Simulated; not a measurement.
# Electron–phonon scattering in GePd (Pnma), part 2 of 4

Question: is the lattice of GePd (Pnma) stable, and if so, what are its coupling constant and resistivity?

DFT LDA, scalar-relativistic, plane waves, PAW; PAW set soft_1.

So far. Step 2 (Rough relaxation): The largest force is now 0.012 eV/Å and the largest stress component 0.050 GPa.

## (3) Relaxation

Lattice constant and positions set the bands and the force constants, so the cell is relaxed first.

input.yaml

```yaml
crystal:
  lattice:
    - [5.7085180906, 0.0, 0.0]
    - [0.0, 3.5077304589, 0.0]
    - [0.0, 0.0, 6.1593148631]
  atoms:
    - { symbol: Ge, position: [0.8149948457, 0.75, 0.57940295] }
    - { symbol: Ge, position: [0.1850051543, 0.25, 0.42059705] }
    - { symbol: Ge, position: [0.6850051543, 0.25, 0.07940295] }
    - { symbol: Ge, position: [0.3149948457, 0.75, 0.92059705] }
    - { symbol: Pd, position: [0.995004059, 0.75, 0.189464527] }
    - { symbol: Pd, position: [0.004995941, 0.25, 0.810535473] }
    - { symbol: Pd, position: [0.504995941, 0.25, 0.689464527] }
    - { symbol: Pd, position: [0.495004059, 0.75, 0.310535473] }
kpoints:
  mp_grid: { grid: [4, 8, 4] }
hamiltonian:
  xc: lda
  pseudopotentials: { kind: paw, paw: { folder: soft_1 }, xc_functional: pbe }
scf:
  occupations: { method: gaussian, width: 0.1 }
output:
  forces: true
  stress: true
  eigenvalues: true
relax:
  adjacent_minimum: "off"
  f_tol: 0.005
  max_steps: 80
  cell: { stress_tol: 0.05 }
```

The run is started by

```sh
dft run input.yaml --threads 4 --pin off --max-ram 20480MiB --backend cpu --events-out ev --progress --plain --runs-dir out
```

Numbers of over 12 decimals in the logs are rounded to 6 here.

Output:

```text
[the first part of the log is left out]
  atom   2  Ge     0.00176493    -0.00000000     0.00274330
  atom   3  Ge     0.00176493    -0.00000000    -0.00274330
  atom   4  Ge    -0.00176493     0.00000000     0.00274330
  atom   5  Pd    -0.00374425     0.00000000    -0.00319160
  atom   6  Pd     0.00374425    -0.00000000     0.00319160
  atom   7  Pd     0.00374425    -0.00000000    -0.00319160
  atom   8  Pd    -0.00374425     0.00000000     0.00319160
  max |Σ_I F_I| component: 2.60e-18 eV/Å
--- Stress (GPa, compression-positive) ---
[...]
cell:  # Å, volume = 123.3449 Å³
    - [5.708224, 0.0, 0.0]
    - [0.0, 3.497268, 0.0]
    - [0.0, 0.0, 6.178616]
  atoms:
    - { symbol: Ge, position: [0.815056, 0.75, 0.578393] }
    - { symbol: Ge, position: [0.184944, 0.250000, 0.421607] }
    - { symbol: Ge, position: [0.684944, 0.250000, 0.078393] }
    - { symbol: Ge, position: [0.315056, 0.75, 0.921607] }
    - { symbol: Pd, position: [0.994963, 0.75, 0.189669] }
    - { symbol: Pd, position: [0.00503672, 0.250000, 0.810331] }
    - { symbol: Pd, position: [0.505037, 0.250000, 0.689669] }
    - { symbol: Pd, position: [0.494963, 0.75, 0.310331] }
[key lines of the parts left out:]
P = ⅓ Tr σ = 0.0115 GPa (0.115 kbar)
```

It took 29 s on 4 threads of Arm Neoverse V2, shared host; peak memory 0.7 GiB.

Relaxation path:

```
step  energy less that of the first step (eV)  largest force component (eV/Å)  pressure (GPa)  volume (Å³)
   1                                   0.0000                          0.0163            0.06       123.33
   2                                  -0.0006                          0.0133           -0.02       123.38
   3                                  -0.0007                          0.0037            0.01       123.34
   4                                  -0.0007                          0.0037            0.01       123.34
```

The log counts 1 steps on a newly chosen plane-wave basis, not all of them marked here; energy and pressure can jump at such steps.

```
conventional cell, symmetrised  before  after  change
                         a (Å)   5.709  5.708  -0.0 %
                         b (Å)   3.508  3.497  -0.3 %
                         c (Å)   6.159  6.179  +0.3 %
              volume (Å³/atom)   15.42  15.42  +0.0 %
```

Numbers from this step:

```yaml
pressure: 0.01149 GPa
```

The largest force is now 0.0037 eV/Å and the largest stress component 0.020 GPa.

## (4) Relaxing tightly for phonons

Residual forces and stress shift phonon frequencies, so the cell is relaxed again, with tight thresholds and the mesh and smearing of this input.

input.yaml

```yaml
crystal:
  lattice:
    - [5.7082241702, 0.0, 0.0]
    - [0.0, 3.497267624, 0.0]
    - [0.0, 0.0, 6.1786161577]
  atoms:
    - { symbol: Ge, position: [0.8150561281, 0.75, 0.578393194] }
    - { symbol: Ge, position: [0.1849438719, 0.25, 0.421606806] }
    - { symbol: Ge, position: [0.6849438719, 0.25, 0.078393194] }
    - { symbol: Ge, position: [0.3150561281, 0.75, 0.921606806] }
    - { symbol: Pd, position: [0.994963278, 0.75, 0.1896685265] }
    - { symbol: Pd, position: [0.005036722, 0.25, 0.8103314735] }
    - { symbol: Pd, position: [0.505036722, 0.25, 0.6896685265] }
    - { symbol: Pd, position: [0.494963278, 0.75, 0.3103314735] }
kpoints:
  mp_grid: { grid: [6, 8, 5] }
hamiltonian:
  xc: lda
  pseudopotentials: { kind: paw, paw: { folder: soft_1 }, xc_functional: pbe }
scf:
  occupations: { method: methfessel_paxton, width: 0.2 }
output:
  forces: true
  stress: true
  eigenvalues: true
relax:
  adjacent_minimum: "off"
  f_tol: 0.001
  max_steps: 60
  cell: { stress_tol: 0.01 }
```

Output:

```text
[the first part of the log is left out]
  atom   2  Ge    -0.00031673     0.00000000    -0.00025798
  atom   3  Ge    -0.00031673    -0.00000000     0.00025798
  atom   4  Ge     0.00031673     0.00000000    -0.00025798
  atom   5  Pd    -0.00016199     0.00000000     0.00035473
  atom   6  Pd     0.00016199    -0.00000000    -0.00035473
  atom   7  Pd     0.00016199    -0.00000000     0.00035473
  atom   8  Pd    -0.00016199    -0.00000000    -0.00035473
  max |Σ_I F_I| component: 6.51e-19 eV/Å
--- Stress (GPa, compression-positive) ---
[...]
cell:  # Å, volume = 123.5217 Å³
    - [5.689213, 0.0, 0.0]
    - [0.0, 3.529816, 0.0]
    - [0.0, 0.0, 6.150904]
  atoms:
    - { symbol: Ge, position: [0.814557, 0.750000, 0.580282] }
    - { symbol: Ge, position: [0.185443, 0.25, 0.419718] }
    - { symbol: Ge, position: [0.685443, 0.25, 0.080282] }
    - { symbol: Ge, position: [0.314557, 0.750000, 0.919718] }
    - { symbol: Pd, position: [0.994769, 0.750000, 0.189443] }
    - { symbol: Pd, position: [0.00523058, 0.25, 0.810557] }
    - { symbol: Pd, position: [0.505231, 0.25, 0.689443] }
    - { symbol: Pd, position: [0.494769, 0.750000, 0.310557] }
[key lines of the parts left out:]
P = ⅓ Tr σ = 0.0025 GPa (0.025 kbar)
```

Wall time 60 s (4 threads); peak memory 0.78 GiB; 3.9 min of CPU time.

Step by step:

```
step  energy less that of the first step (eV)  largest force component (eV/Å)  pressure (GPa)  volume (Å³)
   1                                   0.0000                          0.0309            0.16       123.34
   2                                  -0.0010                          0.0128           -0.08       123.55
   3                                  -0.0017                          0.0129            0.03       123.49
   4                                  -0.0017                          0.0044           -0.01       123.54
   5                                  -0.0018                          0.0025           -0.01       123.53
   6                                  -0.0018                          0.0004            0.00       123.52
   7                                  -0.0018                          0.0004            0.00       123.52
```

The log counts 1 steps on a newly chosen plane-wave basis, not all of them marked here; energy and pressure can jump at such steps.

```
conventional cell, symmetrised  before  after  change
                         a (Å)   5.708  5.689  -0.3 %
                         b (Å)   3.497  3.530  +0.9 %
                         c (Å)   6.179  6.151  -0.4 %
              volume (Å³/atom)   15.42  15.44  +0.1 %
```

The atoms that moved most (Å, as changes of fractional coordinates times the final cell):

```
atom      dx     dy      dz  length
 Ge3   0.003  0.000   0.012   0.012
 Ge1  -0.003  0.000   0.012   0.012
 Ge2   0.003  0.000  -0.012   0.012
 Ge4  -0.003  0.000  -0.012   0.012
```

Final coordinates:

```cif
data_structure
_symmetry_space_group_name_H-M 'P 1'
_symmetry_Int_Tables_number 1
_cell_length_a 5.6892
_cell_length_b 3.5298
_cell_length_c 6.1509
_cell_angle_alpha 90.000
_cell_angle_beta 90.000
_cell_angle_gamma 90.000
_cell_volume 123.52
loop_
_atom_site_label
_atom_site_type_symbol
_atom_site_fract_x
_atom_site_fract_y
_atom_site_fract_z
_atom_site_occupancy
Ge1 Ge 0.81456 0.75000 0.58028 1
Ge2 Ge 0.18544 0.25000 0.41972 1
Ge3 Ge 0.68544 0.25000 0.08028 1
Ge4 Ge 0.31456 0.75000 0.91972 1
Pd5 Pd 0.99477 0.75000 0.18944 1
Pd6 Pd 0.00523 0.25000 0.81056 1
Pd7 Pd 0.50523 0.25000 0.68944 1
Pd8 Pd 0.49477 0.75000 0.31056 1
```

Numbers from this step:

- pressure: 0.002484 GPa
- volume per atom: 15.44 Å³/atom

The largest force is now 3.5e-4 eV/Å and the largest stress component 0.0034 GPa, small enough for phonons.

(Part 2 of 4 ends here.)

[Logs are printed without paths, hosts, clocks, repeated set-up lines and the standing remarks that a program may print on its own settings, such as how far it seeks lower states.]

[Hosts, paths, dates, database ids (printed as entryN), source tags and the programs' standing remarks are cut or masked in the printed files.]
